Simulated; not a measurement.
## Glassy 91GeO2-6Al2O3-3Sc2O3 (mol %) (102 atoms): where an added charge goes

Aim: add and remove one electron in glassy 91GeO2-6Al2O3-3Sc2O3 (mol %) (102 atoms), with atoms held and relaxed, and read trapping energy and localisation.

Main program and level: unnamed code; Kohn-Sham DFT, PBEsol, PAW (set soft_1), plane waves.

### 1. Starting point

The cell holds 102 atoms: 29 Ge, 4 Al, 2 Sc and 67 O. Its edges and angles: a = 11.376 Å, b = 11.376 Å, c = 11.376 Å, α = 90.0°, β = 90.0°, γ = 90.0°. 102 atoms (29 Ge, 4 Al, 2 Sc, 67 O) placed at random at 3.62 g/cm³, melted at 4000 K for 10 ps at fixed volume with the Morse and Coulomb pair potential with partial charges (Pedone, Malavasi, Menziani, Cormack and Segre, J. Phys. Chem. B 110, 11780 (2006)). Quenched from 2500 K to 300 K at 50 K/ps and fixed volume, held 10 ps at zero pressure.

Limits known from the start: The quench rate of 50 K/ps far exceeds what a furnace or splat quench reaches, so expect more defects and frozen-in strain than in a real sample. The network of bonds at the start is that of the classical potential that made the cell, and needn't be the one that DFT or experiment would give. The Brillouin zone is sampled at Γ only, in a cell whose shortest periodic width is 11 Å.

### 2. Single point at the start

A single point comes first, to see the forces before anything moves.

input.yaml reads:

```yaml
crystal:
  lattice:
    - [11.37571, 0.0, 0.0]
    - [0.0, 11.37571, 0.0]
    - [0.0, 0.0, 11.37571]
  atoms:
    - { symbol: Ge, position: [0.34093, 0.95624, 0.92174] }
    - { symbol: Ge, position: [0.15472, 0.83314, 0.08995] }
    - { symbol: Ge, position: [0.16482, 0.7227, 0.60578] }
    - { symbol: Ge, position: [0.78186, 0.56571, 0.02488] }
    - { symbol: Ge, position: [0.03242, 0.80285, 0.35819] }
    - { symbol: Ge, position: [0.93625, 0.45152, 0.22212] }
    - { symbol: Ge, position: [0.46653, 0.4931, 0.62384] }
    - { symbol: Ge, position: [0.97239, 0.1999, 0.87194] }
    - { symbol: Ge, position: [0.73685, 0.05266, 0.59455] }
    - { symbol: Ge, position: [0.19689, 0.3808, 0.92164] }
    - { symbol: Ge, position: [0.87385, 0.70814, 0.77896] }
    - { symbol: Ge, position: [0.54474, 0.69441, 0.05286] }
    - { symbol: Ge, position: [0.66104, 0.41669, 0.34616] }
    - { symbol: Ge, position: [0.0554, 0.48621, 0.68001] }
    - { symbol: Ge, position: [0.78541, 0.37415, 0.61298] }
    - { symbol: Ge, position: [0.28045, 0.57175, 0.12526] }
    - { symbol: Ge, position: [0.27924, 0.02847, 0.6446] }
    - { symbol: Ge, position: [0.90066, 0.07275, 0.38416] }
    - { symbol: Ge, position: [0.42493, 0.70425, 0.79273] }
    - { symbol: Ge, position: [0.92865, 0.94518, 0.9406] }
    - { symbol: Ge, position: [0.38112, 0.88622, 0.40334] }
    - { symbol: Ge, position: [0.53758, 0.19109, 0.19915] }
    - { symbol: Ge, position: [0.50709, 0.20778, 0.68952] }
    - { symbol: Ge, position: [0.70043, 0.32178, 0.87296] }
    - { symbol: Ge, position: [0.64391, 0.73142, 0.59674] }
    - { symbol: Ge, position: [0.41599, 0.58218, 0.36937] }
    - { symbol: Ge, position: [0.68722, 0.94269, 0.11759] }
    - { symbol: Ge, position: [0.99853, 0.16602, 0.14529] }
    - { symbol: Ge, position: [0.0672, 0.21817, 0.58196] }
    - { symbol: Al, position: [0.26858, 0.05073, 0.1878] }
    - { symbol: Al, position: [0.66026, 0.91226, 0.40425] }
    - { symbol: Al, position: [0.98184, 0.94492, 0.70084] }
    - { symbol: Al, position: [0.4524, 0.22478, 0.95156] }
    - { symbol: Sc, position: [0.75087, 0.68676, 0.28975] }
    - { symbol: Sc, position: [0.18015, 0.47283, 0.4344] }
    - { symbol: O, position: [0.90538, 0.10319, 0.24094] }
    - { symbol: O, position: [0.0535, 0.47683, 0.31306] }
    - { symbol: O, position: [0.1398, 0.12068, 0.18491] }
    - { symbol: O, position: [0.14287, 0.44618, 0.79965] }
    - { symbol: O, position: [0.92267, 0.43286, 0.63038] }
    - { symbol: O, position: [0.29289, 0.92949, 0.28588] }
    - { symbol: O, position: [0.96201, 0.31572, 0.16787] }
    - { symbol: O, position: [0.37545, 0.51082, 0.50203] }
    - { symbol: O, position: [0.78257, 0.2161, 0.60488] }
    - { symbol: O, position: [0.66731, 0.74512, 0.43067] }
    - { symbol: O, position: [0.81738, 0.65304, 0.90608] }
    - { symbol: O, position: [0.42688, 0.08075, 0.94098] }
    - { symbol: O, position: [0.32846, 0.30089, 0.90666] }
    - { symbol: O, position: [0.63522, 0.0732, 0.16372] }
    - { symbol: O, position: [0.39452, 0.14883, 0.20795] }
    - { symbol: O, position: [0.98442, 0.1762, 0.45763] }
    - { symbol: O, position: [0.49917, 0.34516, 0.63153] }
    - { symbol: O, position: [0.40419, 0.73524, 0.39494] }
    - { symbol: O, position: [0.72066, 0.40591, 0.48271] }
    - { symbol: O, position: [0.30162, 0.5452, 0.27628] }
    - { symbol: O, position: [0.41684, 0.55593, 0.74584] }
    - { symbol: O, position: [0.78746, 0.46215, 0.27825] }
    - { symbol: O, position: [0.51422, 0.94674, 0.38344] }
    - { symbol: O, position: [0.37794, 0.15188, 0.66171] }
    - { symbol: O, position: [0.01041, 0.24064, 0.73009] }
    - { symbol: O, position: [0.6795, 0.89858, 0.56763] }
    - { symbol: O, position: [0.32302, 0.93984, 0.53272] }
    - { symbol: O, position: [0.04891, 0.87141, 0.99229] }
    - { symbol: O, position: [0.75917, 0.04863, 0.4308] }
    - { symbol: O, position: [0.90771, 0.54788, 0.10968] }
    - { symbol: O, position: [0.52936, 0.77209, 0.69932] }
    - { symbol: O, position: [0.91818, 0.71349, 0.34672] }
    - { symbol: O, position: [0.13233, 0.34825, 0.55815] }
    - { symbol: O, position: [0.57412, 0.84503, 0.07349] }
    - { symbol: O, position: [0.55048, 0.52263, 0.33101] }
    - { symbol: O, position: [0.77689, 0.69804, 0.66664] }
    - { symbol: O, position: [0.5934, 0.29069, 0.30101] }
    - { symbol: O, position: [0.60911, 0.10222, 0.65499] }
    - { symbol: O, position: [0.5693, 0.23852, 0.83539] }
    - { symbol: O, position: [0.89564, 0.85256, 0.81896] }
    - { symbol: O, position: [0.72543, 0.43357, 0.97123] }
    - { symbol: O, position: [0.21194, 0.69514, 0.07783] }
    - { symbol: O, position: [0.80037, 0.92696, 0.02308] }
    [... 18 atom lines left out ...]
    - { symbol: O, position: [0.22916, 0.46659, 0.03839] }
    - { symbol: O, position: [0.96195, 0.1023, 0.01655] }
    - { symbol: O, position: [0.87381, 0.0012, 0.62938] }
    - { symbol: O, position: [0.72856, 0.8736, 0.25502] }
    - { symbol: O, position: [0.14931, 0.09813, 0.61284] }
    - { symbol: O, position: [0.82693, 0.24245, 0.87625] }
kpoints:
  mp_grid: { grid: [1, 1, 1] }
hamiltonian:
  xc: pbesol
  pseudopotentials: { kind: paw, paw: { folder: soft_1 }, xc_functional: pbe }
scf:
  occupations: { method: fermi_dirac, width: 0.05 }
output:
  forces: true
```

Run with:

```sh
$ dft run input.yaml --threads 4 --pin off --max-ram 8192MiB --backend cpu --events-out ev --progress --plain --runs-dir out
```

Numbers of over 12 decimals in the logs are rounded to 6 here.

Output:

```text
[...]
Pseudopotentials: kind: paw
Pseudopotential: Ge, paw, valence charge 14, recommended cutoff 420 eV (normal), soft_1/Ge.paw
Pseudopotential: Al, paw, valence charge 3, recommended cutoff 420 eV (normal), soft_1/Al.paw
Pseudopotential: Sc, paw, valence charge 11, recommended cutoff 420 eV (normal), soft_1/Sc.paw
Pseudopotential: O, paw, valence charge 6, recommended cutoff 420 eV (normal), soft_1/O.paw
[... 3 lines on functional and potentials left out ...]
Crystal: 102 atoms, lattice volume = 1472.094 Å³
Basis set: ecut = 420 eV, 28671 PW (Γ), exchange–correlation on 160×160×160 points (8 copies of the dense FFT grid, shifted against one another)
Bands: 523, of which v1, the nominal top of the filled ones, is band 421 counted from 1 (420 counted from 0)
Symmetry: 1 space group operations
Space group: P1 (ITA 1), of the structure as read, at distance tolerance 1.1e-4 Å
k-points: 1
[... 13 lines on functional and potentials left out ...]
Initial density: superposition of atomic densities (chi_scale 0.1, normalization cell, long waves kept (reshape's long-wave potential 0.46 eV rms))
Initial wavefunctions: pseudopotential atomic-orbital guess
[...]
SCF iter   1: F=—  HF=-167276.485044 eV  |F-HF|=—  |Δ(HF+E_count)|=         —  Δρ=9.66e-2  dr2=1.02e2  ethr=3.10e-3  ⟨swp⟩=6.0  Hψ=2067  notcnv=0  defer=42
preconditioner: auto → Resta (q_TF=auto, 2.486 Å⁻¹)  ε∞=2.8  [insulator: Δε(μ)=1.010 eV  Ē_g=20.857 eV  σ=0.050 eV  W_gap=1.00  n_scr=388 (ndim 8)  ℏωp=27.8 eV  f_vac=0.150  D(μ)=0.00/eV (n_scr^D=0)  ε∞_Penn≈2.8]
SCF iter   2: F=—  HF=-167250.001304 eV  |F-HF|=—  |Δ(HF+E_count)|=    2.65e1  Δρ=4.25e-2  dr2=1.35e1  ethr=3.10e-3  ⟨swp⟩=3.0  Hψ=1040  notcnv=0  defer=93
SCF iter   3: F=—  HF=-167246.835875 eV  |F-HF|=—  |Δ(HF+E_count)|=    3.17e0  Δρ=1.53e-2  dr2=2.95e0  ethr=1.60e-3  ⟨swp⟩=4.0  Hψ=1168  notcnv=0  defer=54
automatic band count: iteration 3 solves 488 bands in place of 523: the levels show a gap, and the empty bands left out lie too high to hold charge; the band table lists the bands solved (type scf.n_extra_bands for more)
SCF iter   4: F=—  HF=-167246.340472 eV  |F-HF|=—  |Δ(HF+E_count)|=   4.95e-1  Δρ=4.64e-3  dr2=3.00e-1  ethr=3.50e-4  ⟨swp⟩=4.0  Hψ=714  notcnv=0  defer=54
SCF iter   5: F=—  HF=-167246.353146 eV  |F-HF|=—  |Δ(HF+E_count)|=   1.27e-2  Δρ=2.01e-3  dr2=6.10e-2  ethr=3.57e-5  ⟨swp⟩=2.0  Hψ=990  notcnv=0  defer=58
[...]
SCF iter  12: F=—  HF=-167246.418301 eV  |F-HF|=—  |Δ(HF+E_count)|=   4.73e-6  Δρ=7.74e-6  dr2=9.78e-7  ethr=3.92e-10  ⟨swp⟩=2.0  Hψ=811  notcnv=0  defer=58
SCF iter  13: F=-167246.418302 eV  HF=-167246.418302 eV  |F-HF|=1.68e-7  |Δ(HF+E_count)|=   1.17e-6  Δρ=2.27e-6  dr2=9.73e-8  ethr=1.19e-11  ⟨swp⟩=3.0  Hψ=1643  notcnv=0
SCF 1 converged in 13 iterations: F = -167246.418302 eV  dr2 = 9.73e-8
[...]
SCF converged after 13 iterations
Free energy (F): -167246.418302 eV
Harris-Foulkes:  -167246.418302 eV  (|F-HF|=1.68e-7)
Internal energy: -167246.418135 eV  (E = F + TS)
E sigma→0 (E₀):  -167246.418219 eV
Entropy (-TS):   -0.000167 eV (-0.002 meV/atom)
Fermi energy:    5.358231 eV
--- Per-component energies (eV) ---
[...]
Σ components = -167246.418302   (vs F -167246.418302, Δ=0.00e0)
--- Forces (eV/Å), atoms counted from 1 ---
  atom   1  Ge     1.71365870     0.55923581    -2.91725579
  atom   2  Ge    -0.84093109    -0.63674345     1.16801901
  atom   3  Ge     0.40732138     1.93693220    -0.24547284
  atom   4  Ge     0.09535859    -0.33224243    -2.21211143
[...]
atom 102  O     -0.15156244    -1.10087248     0.78450282
  max |Σ_I F_I| component: 6.52e-5 eV/Å
```

The job ended after 27 s (4 threads of Arm Neoverse V2, shared host; peak memory 2.4 GiB).

In the SCF lines HF is the Harris–Foulkes energy and dr2 the Hartree energy of the density residual, in eV; the loop may stop once dr2 is under the threshold and the program's other checks hold. Hψ counts applications of the Hamiltonian.

The r.m.s. force at the start is 1.3 eV/Å.

### 3. Relaxation

With the cell held, the atoms are moved downhill towards a nearby minimum.

input.yaml reads:

```yaml
crystal:
  lattice:
    - [11.37571, 0.0, 0.0]
    - [0.0, 11.37571, 0.0]
    - [0.0, 0.0, 11.37571]
  atoms:
    [... the 102 atom lines of step 2 ...]
kpoints:
  mp_grid: { grid: [1, 1, 1] }
hamiltonian:
  xc: pbesol
  pseudopotentials: { kind: paw, paw: { folder: soft_1 }, xc_functional: pbe }
scf:
  occupations: { method: fermi_dirac, width: 0.05 }
output:
  forces: true
relax:
  f_tol: 0.05
  max_steps: 120
```

Output:

```text
[...]
Crystal: 102 atoms, lattice volume = 1472.094 Å³
Basis set: ecut = 420 eV, 28671 PW (Γ), exchange–correlation on 160×160×160 points (8 copies of the dense FFT grid, shifted against one another)
Bands: 523, of which v1, the nominal top of the filled ones, is band 421 counted from 1 (420 counted from 0)
Symmetry: 1 space group operations
[...]
k-points: 1
[...]
SCF iter   1: F=—  HF=-167276.485044 eV  |F-HF|=—  |Δ(HF+E_count)|=         —  Δρ=9.66e-2  dr2=1.02e2  ethr=3.10e-3  ⟨swp⟩=6.0  Hψ=2067  notcnv=0  defer=42
[...]
SCF iter  11: F=-167246.418301 eV  HF=-167246.418296 eV  |F-HF|=4.45e-6  |Δ(HF+E_count)|=   1.62e-5  Δρ=1.46e-5  dr2=3.28e-6  ethr=2.11e-9  ⟨swp⟩=2.0  Hψ=1313  notcnv=0
SCF 1 converged in 11 iterations: F = -167246.418301 eV  dr2 = 3.28e-6
[...]
relax step   1: F+E_penalty+E_count = -167246.41830068 eV  Δ(F+E_penalty+E_count) = +0.000e0 eV  max|allowed force component| = 4.317e0 eV/Å  Δτ_max = 0.0000 Å  (11 SCF iters, dr2 threshold 6.25e-5 eV, accepted)
[...]
relax step   2: F+E_penalty+E_count = -167252.65042728 eV  Δ(F+E_penalty+E_count) = -6.232e0 eV  max|allowed force component| = 2.641e0 eV/Å  Δτ_max = 0.1776 Å  (8 SCF iters, dr2 threshold 1.00e-4 eV, accepted)
[...]
relax step   3: F+E_penalty+E_count = -167256.10702510 eV  Δ(F+E_penalty+E_count) = -3.457e0 eV  max|allowed force component| = 7.749e-1 eV/Å  Δτ_max = 0.1975 Å  (8 SCF iters, dr2 threshold 1.00e-4 eV, accepted)
relax step   4: F+E_penalty+E_count = -167257.12131898 eV  Δ(F+E_penalty+E_count) = -1.014e0 eV  max|allowed force component| = 3.993e-1 eV/Å  Δτ_max = 0.2000 Å  (8 SCF iters, dr2 threshold 5.17e-5 eV, accepted)
relax step   5: F+E_penalty+E_count = -167257.61152400 eV  Δ(F+E_penalty+E_count) = -4.902e-1 eV  max|allowed force component| = 2.284e-1 eV/Å  Δτ_max = 0.2000 Å  (8 SCF iters, dr2 threshold 1.37e-5 eV, accepted)
relax step   6: F+E_penalty+E_count = -167257.80152946 eV  Δ(F+E_penalty+E_count) = -1.900e-1 eV  max|allowed force component| = 1.996e-1 eV/Å  Δτ_max = 0.2000 Å  (8 SCF iters, dr2 threshold 1.39e-5 eV, accepted)
relax step   7: F+E_penalty+E_count = -167257.87173558 eV  Δ(F+E_penalty+E_count) = -7.021e-2 eV  max|allowed force component| = 1.584e-1 eV/Å  Δτ_max = 0.2000 Å  (7 SCF iters, dr2 threshold 1.30e-5 eV, accepted)
relax step   8: F+E_penalty+E_count = -167257.88280399 eV  Δ(F+E_penalty+E_count) = -1.107e-2 eV  max|allowed force component| = 1.746e-1 eV/Å  Δτ_max = 0.1171 Å  (7 SCF iters, dr2 threshold 1.58e-5 eV, accepted)
relax step   9: F+E_penalty+E_count = -167257.89864880 eV  Δ(F+E_penalty+E_count) = -1.584e-2 eV  max|allowed force component| = 1.190e-1 eV/Å  Δτ_max = 0.0374 Å  (6 SCF iters, dr2 threshold 1.92e-5 eV, accepted)
relax step  10: F+E_penalty+E_count = -167257.91871829 eV  Δ(F+E_penalty+E_count) = -2.007e-2 eV  max|allowed force component| = 1.852e-1 eV/Å  Δτ_max = 0.1293 Å  (8 SCF iters, dr2 threshold 6.58e-6 eV, accepted)
relax step  11: F+E_penalty+E_count = -167257.92874067 eV  Δ(F+E_penalty+E_count) = -1.002e-2 eV  max|allowed force component| = 1.732e-1 eV/Å  Δτ_max = 0.0748 Å  (7 SCF iters, dr2 threshold 1.59e-5 eV, accepted)
relax step  12: F+E_penalty+E_count = -167257.93897651 eV  Δ(F+E_penalty+E_count) = -1.024e-2 eV  max|allowed force component| = 1.161e-1 eV/Å  Δτ_max = 0.0184 Å  (6 SCF iters, dr2 threshold 2.63e-5 eV, accepted)
relax step  13: F+E_penalty+E_count = -167257.94808614 eV  Δ(F+E_penalty+E_count) = -9.110e-3 eV  max|allowed force component| = 1.113e-1 eV/Å  Δτ_max = 0.0515 Å  (6 SCF iters, dr2 threshold 6.05e-6 eV, accepted)
relax step  14: F+E_penalty+E_count = -167257.95667935 eV  Δ(F+E_penalty+E_count) = -8.593e-3 eV  max|allowed force component| = 9.066e-2 eV/Å  Δτ_max = 0.1014 Å  (7 SCF iters, dr2 threshold 5.56e-6 eV, accepted)
relax step  15: F+E_penalty+E_count = -167257.96194565 eV  Δ(F+E_penalty+E_count) = -5.266e-3 eV  max|allowed force component| = 7.632e-2 eV/Å  Δτ_max = 0.0197 Å  (6 SCF iters, dr2 threshold 5.46e-6 eV, accepted)
relax step  16: F+E_penalty+E_count = -167257.95271995 eV  Δ(F+E_penalty+E_count) = +9.226e-3 eV  max|allowed force component| = 2.342e-1 eV/Å  Δτ_max = 0.0706 Å  (8 SCF iters, dr2 threshold 3.87e-6 eV, rejected (line search))
relax step  17: F+E_penalty+E_count = -167257.96663129 eV  Δ(F+E_penalty+E_count) = -4.686e-3 eV  max|allowed force component| = 8.138e-2 eV/Å  Δτ_max = 0.0340 Å  (9 SCF iters, accepted)
relax step  18: F+E_penalty+E_count = -167257.96840816 eV  Δ(F+E_penalty+E_count) = -1.777e-3 eV  max|allowed force component| = 1.249e-1 eV/Å  Δτ_max = 0.1000 Å  (7 SCF iters, dr2 threshold 4.69e-6 eV, accepted)
relax step  19: F+E_penalty+E_count = -167257.97194829 eV  Δ(F+E_penalty+E_count) = -3.540e-3 eV  max|allowed force component| = 9.885e-2 eV/Å  Δτ_max = 0.0130 Å  (6 SCF iters, dr2 threshold 1.56e-5 eV, accepted)
relax step  20: F+E_penalty+E_count = -167257.97346618 eV  Δ(F+E_penalty+E_count) = -1.518e-3 eV  max|allowed force component| = 4.512e-2 eV/Å  Δτ_max = 0.0073 Å  (6 SCF iters, dr2 threshold 6.12e-6 eV, accepted)
[...]
relax step  21: F+E_penalty+E_count = -167257.97346633 eV  Δ(F+E_penalty+E_count) = -1.444e-7 eV  max|allowed force component| = 4.508e-2 eV/Å  Δτ_max = 0.0000 Å  (3 SCF iters, accepted)
SCF converged after 3 iterations
Free energy (F): -167257.973466 eV
[...]
Internal energy: -167257.973466 eV  (E = F + TS)
E sigma→0 (E₀):  -167257.973466 eV
Fermi energy:    4.835708 eV
[...]
--- Forces (eV/Å), atoms counted from 1 ---
  atom   1  Ge    -0.00281393     0.00431336    -0.00156774
  atom   2  Ge    -0.00478949    -0.00432012     0.02336669
  atom   3  Ge     0.00197473    -0.00399974    -0.01948919
  atom   4  Ge    -0.02200916     0.00831844    -0.00873660
  atom   5  Ge     0.00786875    -0.01305320    -0.00278870
  atom   6  Ge     0.00004897    -0.01122008     0.00148269
  atom   7  Ge    -0.03609682     0.00021413     0.04508094
  atom   8  Ge     0.01474062    -0.00448200     0.01274567
  atom   9  Ge     0.01566805    -0.00610063     0.00105153
  atom  10  Ge    -0.00483882     0.00404210     0.00323019
  atom  11  Ge    -0.00485129     0.01498233     0.01468635
  atom  12  Ge    -0.00087304     0.00602803     0.01167078
  atom  13  Ge     0.00001891     0.01516435     0.00675137
  atom  14  Ge     0.01155649     0.00194915    -0.00111130
[...]
atom 101  O     -0.01413616     0.01316827    -0.00137299
  atom 102  O     -0.01196216     0.00236661     0.00180061
  max |Σ_I F_I| component: 6.87e-5 eV/Å
--- Relaxed structure (21 steps of the walk, 20 accepted, 0 SCFs on fresh bases) ---
  F+E_penalty+E_count = -167257.97346633 eV   max|allowed force component| = 4.508e-2 eV/Å
  atoms:
    - { symbol: Ge, position: [0.337600, 0.959059, 0.907662] }
    - { symbol: Ge, position: [0.147043, 0.837156, 0.098421] }
    - { symbol: Ge, position: [0.163175, 0.732930, 0.603064] }
    - { symbol: Ge, position: [0.772753, 0.554905, 0.023417] }
[...]
- { symbol: O, position: [0.833941, 0.225653, 0.865553] }
```

It took 5.6 min on 4 threads; peak memory 2.4 GiB; 22 min of CPU time.

The relaxation converged after 21 steps, 11.6 eV below its start, with a largest force component of 0.045 eV/Å.

(Part 1 of 4 ends here.)

[Logs are printed without paths, hosts, clocks, repeated set-up lines and the standing remarks that a program may print on its own settings, such as how far it seeks lower states.]

[Hosts, paths, dates, database ids (printed as entryN), source tags and the programs' standing remarks are cut or masked in the printed files.]
